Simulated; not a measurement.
# V_F in LiF (Fm-3m), charge −1

Wanted: the geometry of V_F at charge −1 in LiF (Fm-3m), and the states that it brings. We take a cell of 54 host atoms with 1 F taken out.

Calculated with an electronic-structure code; plane-wave PAW DFT, PBEsol and HSE06; relaxation and single points of a defect supercell at fixed charge in a uniform background.

## 1. Set-up

The cell holds 53 atoms: 27 Li and 26 F. Its edges and angles: a = 8.499 Å, b = 8.499 Å, c = 8.499 Å, α = 60.0°, β = 60.0°, γ = 60.0°. It derives from LiF (space group Fm-3m). Nearest the centre at fractional (0.500, 0.500, 0.500): Li28 at 2.00 Å, Li32 at 2.00 Å, Li44 at 2.00 Å, Li34 at 2.00 Å, Li50 at 2.00 Å, Li46 at 2.00 Å, F12 at 2.83 Å, F16 at 2.83 Å. The cell carries charge −1.

As a file:

```xyz
53
Lattice="0.0000 6.0099 6.0099 6.0099 0.0000 6.0099 6.0099 6.0099 0.0000" Properties=species:S:1:pos:R:3 pbc="T T T"
Li    0.0000    0.0000    0.0000
F     2.0033    2.0033    2.0033
Li    2.0033    2.0033    0.0000
F     4.0066    4.0066    2.0033
Li    4.0066    4.0066    0.0000
F     6.0099    6.0099    2.0033
Li    2.0033    0.0000    2.0033
F     4.0066    2.0033    4.0066
Li    4.0066    2.0033    2.0033
F     6.0099    4.0066    4.0066
Li    6.0099    4.0066    2.0033
F     8.0132    6.0099    4.0066
Li    4.0066    0.0000    4.0066
F     6.0099    2.0033    6.0099
Li    6.0099    2.0033    4.0066
F     8.0132    4.0066    6.0099
Li    8.0132    4.0066    4.0066
F    10.0165    6.0099    6.0099
Li    0.0000    2.0033    2.0033
F     2.0033    4.0066    4.0066
Li    2.0033    4.0066    2.0033
F     4.0066    6.0099    4.0066
Li    4.0066    6.0099    2.0033
F     6.0099    8.0132    4.0066
Li    2.0033    2.0033    4.0066
F     4.0066    4.0066    6.0099
Li    4.0066    4.0066    4.0066
Li    6.0099    6.0099    4.0066
F     8.0132    8.0132    6.0099
Li    4.0066    2.0033    6.0099
F     6.0099    4.0066    8.0132
Li    6.0099    4.0066    6.0099
F     8.0132    6.0099    8.0132
Li    8.0132    6.0099    6.0099
F    10.0165    8.0132    8.0132
Li    0.0000    4.0066    4.0066
F     2.0033    6.0099    6.0099
Li    2.0033    6.0099    4.0066
F     4.0066    8.0132    6.0099
Li    4.0066    8.0132    4.0066
F     6.0099   10.0165    6.0099
Li    2.0033    4.0066    6.0099
F     4.0066    6.0099    8.0132
Li    4.0066    6.0099    6.0099
F     6.0099    8.0132    8.0132
Li    6.0099    8.0132    6.0099
F     8.0132   10.0165    8.0132
Li    4.0066    4.0066    8.0132
F     6.0099    6.0099   10.0165
Li    6.0099    6.0099    8.0132
F     8.0132    8.0132   10.0165
Li    8.0132    8.0132    8.0132
F    10.0165   10.0165   10.0165
```

The host's dielectric constants go in as inputs: 2.09 for the electrons alone, 9.46 with the ions, from a response run on this crystal (DFPT, PBEsol) at that run's own cell.

The cell's shortest repeat is 8.5 Å.

## 2. Relaxing the atoms, PBEsol

Random displacements of about 0.05 Å break the site symmetry at the start, so that the relaxation can reach a distorted minimum if there is one. Forces are taken at one point at (¼, ¼, ¼). The cell holds 1 electron more than the neutral one, with a uniform background that keeps it neutral on the whole.

qm1.relax/input.yaml reads:

```yaml
crystal:
  lattice:
    - [0.0, 2.00329385, 2.00329385]
    - [2.00329385, 0.0, 2.00329385]
    - [2.00329385, 2.00329385, 0.0]
  atoms:
    - { symbol: Li, position: [0.0, 0.0, 0.0] }
    - { symbol: F, position: [0.5, 0.5, 0.5] }
  supercell: [3, 3, 3]
  defects: [{ vacancy: 27 }]
total_charge: -1
basis:
  ecutwfc: 420
  xc_grid: 2
hamiltonian:
  xc: pbesol
  pseudopotentials: { kind: paw, paw: { folder: soft_1 }, xc_functional: pbe }
kpoints:
  mp_grid: { grid: [1, 1, 1], shift: [0.25, 0.25, 0.25] }
scf:
  occupations: { method: fixed }
  max_iter: 60
output:
  forces: true
  charged_corrections:
    epsilon: 2.09
    static_epsilon: 9.46
    defect_position: [0.5, 0.5, 0.5]
relax:
  f_tol: 0.02
  max_steps: 60
  random_displacement: { amplitude: 0.05, seed: 1402 }
checkpoint:
  write: "../qm1.relax.run"
  compress: false
  write_wavefunctions: true
  write_every: 100000
```

On the command line:

```
dft run input.yaml --threads 8 --pin off --max-ram 18841MiB --backend cpu --events-out ev --progress --plain --runs-dir out
```

Numbers of over 12 decimals in the logs are rounded to 6 here.

Output:

```text
[... repeated set-up lines and file paths are left out, and long positions are rounded to six places ...]
Engine: dft, aarch64-unknown-linux-gnu
Pseudopotentials: kind: paw
Pseudopotential: Li, paw, valence charge 3, recommended cutoff 420 eV (normal), soft_1/Li.paw
Pseudopotential: F, paw, valence charge 7, recommended cutoff 420 eV (normal), soft_1/F.paw
Functional definition: PBEsol
  exchange = pbesol_x
  correlation = pbesol_c
Crystal: 53 atoms, lattice volume = 434.138 Å³
Basis set: ecut = 420 eV, 8441 PW (Γ), exchange–correlation on 120×120×120 points (8 copies of the dense FFT grid, shifted against one another)
Bands: 185, of which v1, the nominal top of the filled ones, is band 132 counted from 1 (131 counted from 0)
Symmetry: 1 space group operations
k-points: 1
Non-local potential: Li, projectors of the file, l = 0: 3, l = 1: 2, l = 2: 1
Non-local potential: F, projectors of the file, l = 0: 2, l = 1: 2, l = 2: 1
PAW form: soft (Blöchl's): semilocal exchange-correlation on the pseudo side does not see the compensation charge
PAW frozen core: F, regenerated for the run's functional, and the local potential with it (the file was generated under x = pbe(κ = 0.804, μ = 0.219515), c = pbe(β = 0.066725))
PAW one-centre angular grid: Li, 110 points (default); XC on 64 Gauss nodes
PAW one-centre angular grid: F, 110 points (default); XC on 64 Gauss nodes
Initial density: superposition of atomic densities (chi_scale 0.1, normalization cell, long waves kept (reshape's long-wave potential 0.30 eV rms))
Initial wavefunctions: pseudopotential atomic-orbital guess
Functional: x = pbesol(κ = 0.804, μ = 0.123457), c = pbesol(β = 0.046)
SCF iter   1: F=—  HF=-26365.554264 eV  |F-HF|=—  |Δ(HF+E_count)|=         —  Δρ=7.34e-2  dr2=1.92e1  ethr=3.10e-3  ⟨swp⟩=5.0  Hψ=610  notcnv=0  defer=51
preconditioner: auto → Resta (q_TF=auto, 2.511 Å⁻¹)  ε∞=2.8  [insulator: Δε(μ)=4.013 eV  Ē_g=19.276 eV  n_scr=112 (ndim 8)  ℏωp=25.8 eV  f_vac=0.000  ε∞_Penn≈2.8]
SCF iter   2: F=—  HF=-26363.591133 eV  |F-HF|=—  |Δ(HF+E_count)|=    1.96e0  Δρ=3.52e-2  dr2=4.38e0  ethr=3.10e-3  ⟨swp⟩=2.0  Hψ=281  notcnv=0  defer=44
SCF iter   3: F=—  HF=-26363.600863 eV  |F-HF|=—  |Δ(HF+E_count)|=   9.73e-3  Δρ=1.46e-2  dr2=9.67e-1  ethr=1.66e-3  ⟨swp⟩=3.0  Hψ=274  notcnv=0  defer=51
SCF iter   4: F=—  HF=-26363.529107 eV  |F-HF|=—  |Δ(HF+E_count)|=   7.18e-2  Δρ=2.07e-3  dr2=1.56e-2  ethr=3.66e-4  ⟨swp⟩=3.0  Hψ=306  notcnv=0  defer=51
SCF iter   5: F=—  HF=-26363.536475 eV  |F-HF|=—  |Δ(HF+E_count)|=   7.37e-3  Δρ=1.00e-3  dr2=4.08e-3  ethr=5.90e-6  ⟨swp⟩=2.0  Hψ=270  notcnv=0  defer=51
SCF iter   6: F=—  HF=-26363.536362 eV  |F-HF|=—  |Δ(HF+E_count)|=   1.13e-4  Δρ=3.84e-4  dr2=5.49e-4  ethr=1.54e-6  ⟨swp⟩=3.0  Hψ=248  notcnv=0  defer=51
SCF iter   7: F=—  HF=-26363.536244 eV  |F-HF|=—  |Δ(HF+E_count)|=   1.18e-4  Δρ=9.51e-5  dr2=4.83e-5  ethr=2.08e-7  ⟨swp⟩=2.0  Hψ=237  notcnv=0  defer=51
SCF iter   8: F=-26363.536247 eV  HF=-26363.536248 eV  |F-HF|=5.24e-7  |Δ(HF+E_count)|=   4.05e-6  Δρ=2.20e-5  dr2=1.80e-6  ethr=3.79e-9  ⟨swp⟩=4.0  Hψ=454  notcnv=0
SCF 1 converged in 8 iterations: F = -26363.536247 eV  dr2 = 1.80e-6
  greatest PAW one-centre occupation: 1.000 electrons in one spin orbital (limit 2), on the Li atom at site 6 (counted from 0), in its partial waves of l = 0
relax step   1: F+E_penalty+E_count = -26363.53624746 eV  Δ(F+E_penalty+E_count) = +0.000e0 eV  max|allowed force component| = 8.627e-1 eV/Å  Δτ_max = 0.0000 Å  (8 SCF iters, dr2 threshold 1.00e-5 eV, accepted)
[... the SCF cycles and remarks between the steps are left out from here to the last step ...]
relax step   2: F+E_penalty+E_count = -26364.06865522 eV  Δ(F+E_penalty+E_count) = -5.324e-1 eV  max|allowed force component| = 5.122e-1 eV/Å  Δτ_max = 0.0620 Å  (5 SCF iters, dr2 threshold 4.65e-5 eV, accepted)
relax step   3: F+E_penalty+E_count = -26364.35996340 eV  Δ(F+E_penalty+E_count) = -2.913e-1 eV  max|allowed force component| = 1.253e-1 eV/Å  Δτ_max = 0.0841 Å  (6 SCF iters, dr2 threshold 1.64e-5 eV, accepted)
relax step   4: F+E_penalty+E_count = -26364.37830893 eV  Δ(F+E_penalty+E_count) = -1.835e-2 eV  max|allowed force component| = 8.398e-3 eV/Å  Δτ_max = 0.0209 Å  (5 SCF iters, dr2 threshold 9.81e-7 eV, accepted)
iter 1 solved again at ethr=2.20e-10 eV; its pass at ethr=3.10e-3 eV (dr2=5.80e-7 eV) is discarded
SCF iter   1: F=—  HF=-26364.378649 eV  |F-HF|=—  |Δ(HF+E_count)|=         —  Δρ=1.45e-5  dr2=5.82e-7  ethr=2.20e-10  ⟨swp⟩=1.0  Hψ=451  notcnv=0  defer=44
SCF iter   2: F=—  HF=-26364.378309 eV  |F-HF|=—  |Δ(HF+E_count)|=   3.40e-4  Δρ=7.04e-6  dr2=1.78e-7  ethr=2.20e-10  ⟨swp⟩=2.0  Hψ=273  notcnv=0  defer=44
SCF iter   3: F=-26364.378309 eV  HF=-26364.378309 eV  |F-HF|=8.20e-9  |Δ(HF+E_count)|=   8.71e-8  Δρ=3.48e-6  dr2=4.89e-8  ethr=3.79e-11  ⟨swp⟩=3.0  Hψ=453  notcnv=0
SCF 5 converged in 3 iterations: F = -26364.378309 eV  dr2 = 4.89e-8
relax step   5: F+E_penalty+E_count = -26364.37830905 eV  Δ(F+E_penalty+E_count) = -1.196e-7 eV  max|allowed force component| = 8.436e-3 eV/Å  Δτ_max = 0.0000 Å  (3 SCF iters, accepted)
NSCF: frozen V_eff on 1 k-points
the band table was solved once a step of the walk had ended and its energy, with any forces and stress, was formed, with the checks that follow a solve (894 applications of the Hamiltonian). They found nothing against the state; [...]
SCF converged after 3 iterations
Free energy (F): -26364.378309 eV
Harris-Foulkes:  -26364.378309 eV  (|F-HF|=8.20e-9)
Internal energy: -26364.378309 eV  (E = F + TS)
E sigma→0 (E₀):  -26364.378309 eV
Fermi energy:    7.704442 eV
--- Per-component energies (eV) ---
  E_band       = -3151.164110
  E_kinetic    = 5638.048247
  E_local      = -17498.509325  (includes V_loc(G=0)·N_el)
  E_nonlocal   = 1754.885205
  E_hartree    = 6100.834862
  E_xc         = -2248.843496
  E_vxc        = -2905.478951  (∫ρ·V_xc dr)
  E_paw        = -5767.695498  (= ΣΔE_a)
  E_vpaw       = -2341.793613  (= ΣTr[D̂ρ^β])
  E_aug_tail   = 0.025660  (compensation charges beyond the density's cutoff)
  E_ewald      = -14344.227472
  E_core_change = 1.103509  (= ΣΔE_core)
  E_smearing   = -0.000000  (= −TS)
  E_closure    = 0.000000  (closes the sum)
  E_deformation_potential = -15.574763  (in the stress; not in F)
  Σ components = -26364.378309   (vs F -26364.378309, Δ=0.00e0)
--- Forces (eV/Å), atoms counted from 1 ---
  atom   1  Li    -0.00162626    -0.00113436    -0.00169647
  atom   2  F     -0.00155265    -0.00175320    -0.00031373
  [... 7 atoms left out ...]
  atom  10  F      0.00309059    -0.00034405     0.00028021
  [... 1 atom left out ...]
  atom  12  F     -0.00526403    -0.00143882     0.00141797
  [... 11 atoms left out ...]
  atom  24  F     -0.00429761     0.00280441    -0.00318454
  [... 3 atoms left out ...]
  atom  28  Li    -0.00176552    -0.00090523    -0.00262375
  [... 2 atoms left out ...]
  atom  31  F     -0.00225848    -0.00251039     0.00033840
  atom  32  Li    -0.00085762    -0.00326610    -0.00054707
  [... 1 atom left out ...]
  atom  34  Li     0.00230925     0.00137674     0.00551691
  [... 9 atoms left out ...]
  atom  44  Li    -0.00400313    -0.00100919     0.00034603
  [... 1 atom left out ...]
  atom  46  Li     0.00177525     0.00370844     0.00017077
  [... 3 atoms left out ...]
  atom  50  Li     0.00311145     0.00056951     0.00436798
  [... 3 atoms left out ...]
  max |Σ_I F_I| component: 9.65e-5 eV/Å
--- Charged-cell corrections in eV (Makov–Payne, q = -1.000 e, ε = 9.460) ---
  F (periodic)     = -26364.378309  (uncorrected; the corrections below are reported, never added to it)
  E_corr1          = +0.290309  (monopole, q²α_M/2εL)
  F Makov-Payne    = -26364.088000  (F + E_corr1; no measured alignment; for a localised charge, not one spread in a band: unchecked)
  no potential alignment in this run, which stands beside a crystal: run the host's input off dft write-host-input, and read the two finished runs by dft place-levels (neither reads a slab, a wire or a sheet, whose cell leaves a vacuum)
--- Band table (eV) ---
  k-point 0: bands = ["-39.5526", "-39.4897", "-39.4781", "-39.4643", [... 177 left out ...] "18.1494", "18.2006", "18.5227", "18.7547"]
--- Relaxed structure (5 steps of the walk, 5 accepted, 0 SCFs on fresh bases) ---
  F+E_penalty+E_count = -26364.37830905 eV   max|allowed force component| = 8.436e-3 eV/Å
  atoms:
    - { symbol: Li, position: [0.000347, 0.000221, 0.000297] }
    - { symbol: F, position: [0.166888, 0.166704, 0.166888] }
    [... 7 atoms left out ...]
    - { symbol: F, position: [0.159626, 0.499940, 0.500059] }
    [... 1 atom left out ...]
    - { symbol: F, position: [0.159225, 0.500256, 0.841320] }
    [... 11 atoms left out ...]
    - { symbol: F, position: [0.500202, 0.159397, 0.841200] }
    [... 3 atoms left out ...]
    - { symbol: Li, position: [0.340274, 0.340251, 0.659911] }
    [... 2 atoms left out ...]
    - { symbol: F, position: [0.500334, 0.841012, 0.159489] }
    - { symbol: Li, position: [0.340330, 0.659702, 0.340428] }
    [... 1 atom left out ...]
    - { symbol: Li, position: [0.340550, 0.659969, 0.660431] }
    [... 9 atoms left out ...]
    - { symbol: Li, position: [0.659765, 0.340181, 0.340441] }
    [... 1 atom left out ...]
    - { symbol: Li, position: [0.660202, 0.340568, 0.660250] }
    [... 3 atoms left out ...]
    - { symbol: Li, position: [0.660190, 0.659913, 0.340842] }
    [... 3 atoms left out ...]
```

The job ended after 7.6 s (8 threads of Arm Neoverse V2, shared host; peak memory 0.81 GiB; 49 s of CPU time).

Step by step:

```tsv
step	energy less that of the first step (eV)	largest force component (eV/Å)
1	0.0000	0.8627
2	-0.5324	0.5122
3	-0.8237	0.1253
4	-0.8421	0.0084
5	-0.8421	0.0084
```

The atoms that moved most (Å, from the sites as typed, ahead of the random displacement, the mean shift of all atoms taken out):

```tsv
atom	dx	dy	dz	length
Li50	0.002	0.003	-0.082	0.082
Li44	0.081	-0.002	-0.003	0.081
Li32	-0.002	0.081	-0.002	0.081
Li46	0.002	-0.081	0.002	0.081
Li28	-0.002	-0.003	0.081	0.081
Li34	-0.081	0.002	0.001	0.081
F12	0.047	0.000	-0.046	0.065
F39	-0.047	0.046	0.000	0.065
```

The largest force component ends at 0.0084 eV/Å, within the tolerance of 0.02 eV/Å. The energy fell by 0.84 eV, counted from the randomly displaced start.

Neighbours of the ideal centre at the end:

```tsv
atom	distance (Å)
Li32	1.919
Li44	1.919
Li28	1.920
Li50	1.924
Li34	1.926
Li46	1.926
F26	2.893
F10	2.893
F22	2.893
F31	2.896
F16	2.897
F24	2.897
F43	2.898
F12	2.899
F39	2.899
F33	2.900
```

## 3. Geometry, HSE06

A change of functional changes the forces, most of all where a carrier localises, so the structure is relaxed again under HSE06.

The sampling is now the zone centre alone.

qm1.hrelax/input.yaml reads:

```yaml
crystal:
  checkpoint: "../qm1.relax.run"
  host: checkpoint
total_charge: -1
basis:
  ecutwfc: 420
  xc_grid: 2
hamiltonian:
  xc: hse06
  pseudopotentials: { kind: paw, paw: { folder: soft_1 } }
kpoints:
  mp_grid: { grid: [1, 1, 1] }
scf:
  occupations: { method: fixed }
  max_iter: 60
output:
  forces: true
  charged_corrections:
    epsilon: 2.09
    static_epsilon: 9.46
    defect_position: [0.5, 0.5, 0.5]
relax:
  f_tol: 0.03
  max_steps: 40
  escape_saddle: false
checkpoint:
  read: "../qm1.relax.run"
  write: "../qm1.hrelax.run"
  compress: false
  write_wavefunctions: true
  write_every: 100000
```

Output:

```text
[...]
Warning: checkpoint.read: hamiltonian.xc differs: saved pbesol, current hse06; the SCF iterates under this deck's functional from the saved state
crystal.checkpoint: the structure is that of <dir>, a `relax` run, at its step 5: its result, under pbesol at a charge of -1 e; 53 atoms read, 0 with a starting moment; this deck's functional is hse06; crystal.structure_sha256 for this input is
exact exchange: scf.exx.singularity resolves to wigner_seitz, which cuts the screened interaction at the faces of the exchange supercell's Wigner-Seitz cell, so that each pair interacts once, at the shortest of its separations (the periodic images that this [...]
[...]
davidson cushion auto → on  (no smearing: the cushion is to keep the highest requested band from converging to the state above it; pin scf.eigensolver.cushion to override)
Crystal: 53 atoms, lattice volume = 434.138 Å³
Basis set: ecut = 420 eV, 8441 PW (Γ), exchange–correlation on 120×120×120 points (8 copies of the dense FFT grid, shifted against one another)
Bands: 185, of which v1, the nominal top of the filled ones, is band 132 counted from 1 (131 counted from 0)
Symmetry: 1 space group operations
[...]
k-points: 1
[...]
SCF iter   7: F=-26615.634153 eV  HF=-26615.634153 eV  |F-HF|=5.02e-8  |Δ(HF+E_count)|=   5.86e-7  Δρ=3.21e-6  dr2=1.86e-8  ethr=1.38e-10  ⟨swp⟩=5.0  Hψ=561  notcnv=0
SCF 1 converged in 7 iterations: F = -26615.634153 eV  dr2 = 1.86e-8
[...]
Exchange kernel: α = 0.2500, screened, ω = 0.2079 Å⁻¹, Wigner–Seitz truncation, v(0) = 756.1773 eV·Å³, q-mesh 1×1×1, nearest image of the exchange supercell L = 8.50 Å, pair-density grid 36×36×36, without the augmentation charges, whose exchange is taken in [...]
Frozen-core exchange: fock
[...]
SCF iter   7: F=-26614.470282 eV  HF=-26614.470329 eV  |F-HF|=4.76e-5  |Δ(HF+E_count)|=   7.36e-5  Δρ=2.35e-5  dr2=5.54e-6  ethr=4.29e-9  ⟨swp⟩=4.0  Hψ=660  notcnv=0
SCF 2 stopped early in 7 iterations: F = -26614.470282 eV  dr2 = 5.54e-6
  Residual-converged pass: ⟨swp⟩=2.0  Hψ=354  notcnv=0  max |occ|·‖R‖ = 5.9e-6 eV (tolerance 6.7e-6 eV)  dr2=5.54e-6  dr2_onsite=1.66e-7  max |Δocc| = 0.0e0
hybrid outer 1: dexx = +6.446e-2 eV, tail = 1.15e-4 eV
SCF iter   1: F=—  HF=-26614.471993 eV  |F-HF|=—  |Δ(HF+E_count)|=         —  Δρ=5.10e-5  dr2=8.00e-6  ethr=2.18e-7  ⟨swp⟩=4.0  Hψ=484  notcnv=0
[...]
SCF iter   4: F=-26614.471992 eV  HF=-26614.471992 eV  |F-HF|=8.00e-11  |Δ(HF+E_count)|=   2.85e-8  Δρ=7.33e-7  dr2=1.50e-9  ethr=4.72e-11  ⟨swp⟩=3.0  Hψ=477  notcnv=0
SCF 3 converged in 4 iterations: F = -26614.471992 eV  dr2 = 1.50e-9
[...]
hybrid outer 2: dexx = +1.266e-6 eV, tail = 3.18e-8 eV, Δε = 5.48e-4 eV (about 9.40e-6 eV left of the loop's levels), ΔF = 1.09e-3 eV/Å (tail 1.89e-4)
relax step   1: F+E_penalty+E_count = -26614.47199281 eV  Δ(F+E_penalty+E_count) = +0.000e0 eV  max|allowed force component| = 1.906e-2 eV/Å  Δτ_max = 0.0000 Å  (18 SCF iters, accepted)
hybrid SCF converged: 2 outer / 11 inner (+7 warm-up), last move |dexx| = 1.27e-6 eV, tail = 3.18e-8 eV
Stability not checked: this state was not tested for a lower state beside it, because the functional holds exact exchange (a hybrid, or Hartree-Fock), whose exchange loop this test does not read (fock_operator; see scf.lower_state_search)
Free energy (F): -26614.471993 eV
[...]
Internal energy: -26614.471993 eV  (E = F + TS)
E sigma→0 (E₀):  -26614.471993 eV
Fermi energy:    7.261723 eV
[...]
--- Forces (eV/Å), atoms counted from 1 ---
  atom   1  Li    -0.00149492    -0.00117612    -0.00183925
  atom   2  F     -0.00233576    -0.00252565    -0.00087054
  [... 7 atoms left out ...]
  atom  10  F      0.01690070    -0.00598561    -0.00534558
  [... 11 atoms left out ...]
  atom  22  F     -0.00738881     0.01905678    -0.01020180
  [... 3 atoms left out ...]
  atom  26  F     -0.00572614    -0.00666456     0.01157797
  [... 1 atom left out ...]
  atom  28  Li     0.00314420     0.00419222     0.01804240
  [... 2 atoms left out ...]
  atom  31  F     -0.00230960    -0.00951803     0.00725886
  atom  32  Li     0.00415646     0.01740639     0.00446620
  [... 1 atom left out ...]
  atom  34  Li    -0.01830292    -0.00359581     0.00056932
  [... 9 atoms left out ...]
  atom  44  Li     0.01667168     0.00392078     0.00524143
  [... 1 atom left out ...]
  atom  46  Li    -0.00311165    -0.01692185    -0.00500686
  [... 3 atoms left out ...]
  atom  50  Li    -0.00175792    -0.00455571    -0.01643302
  [... 3 atoms left out ...]
  max |Σ_I F_I| component: 1.68e-5 eV/Å
--- Charged-cell corrections in eV (Makov–Payne, q = -1.000 e, ε = 9.460) ---
[...]
E_corr1          = +0.290309  (monopole, q²α_M/2εL)
[...]
--- Band table (eV) ---
[...]
guard bands above this table: 17 of the run's 185 bands. The solve was not asked for them (output.publish_guard_bands: true or output.eigenvalues: true publishes all)
--- Relaxed structure (1 steps of the walk, 1 accepted, 0 SCFs on fresh bases) ---
  F+E_penalty+E_count = -26614.47199281 eV   max|allowed force component| = 1.906e-2 eV/Å
  atoms:
    - { symbol: Li, position: [0.000347, 0.000221, 0.000297] }
    - { symbol: F, position: [0.166888, 0.166704, 0.166888] }
    [... 7 atoms left out ...]
    - { symbol: F, position: [0.159626, 0.499940, 0.500059] }
    [... 11 atoms left out ...]
    - { symbol: F, position: [0.500058, 0.159601, 0.499967] }
    [... 3 atoms left out ...]
    - { symbol: F, position: [0.500162, 0.499964, 0.159589] }
    [... 1 atom left out ...]
    - { symbol: Li, position: [0.340274, 0.340251, 0.659911] }
    [... 2 atoms left out ...]
    - { symbol: F, position: [0.500334, 0.841012, 0.159489] }
    - { symbol: Li, position: [0.340330, 0.659702, 0.340428] }
    [... 1 atom left out ...]
    - { symbol: Li, position: [0.340550, 0.659969, 0.660431] }
    [... 9 atoms left out ...]
    - { symbol: Li, position: [0.659765, 0.340181, 0.340441] }
    [... 1 atom left out ...]
    - { symbol: Li, position: [0.660202, 0.340568, 0.660250] }
    [... 3 atoms left out ...]
    - { symbol: Li, position: [0.660190, 0.659913, 0.340842] }
    [... 3 atoms left out ...]
```

It took 11 s on 8 threads; peak memory 0.94 GiB.

Hardly anything moved in the relaxation; the energy changed by under 0.2 meV an atom.

The largest force component ends at 0.0191 eV/Å, within the tolerance of 0.03 eV/Å.

(Continued in part 2 of 2.)

[Logs are printed without paths, hosts, clocks, repeated set-up lines and the standing remarks that a program may print on its own settings, such as how far it seeks lower states.]

[Hosts, paths, dates, database ids (printed as entryN), source tags and the programs' standing remarks are cut or masked in the printed files.]

[A defect's name tells the site on which it was built; relaxed atoms can leave that site.]

[For some hosts the program warned that the k-mesh of the response run may be too coarse for force constants and the static dielectric constant; such warnings are not shown here.]
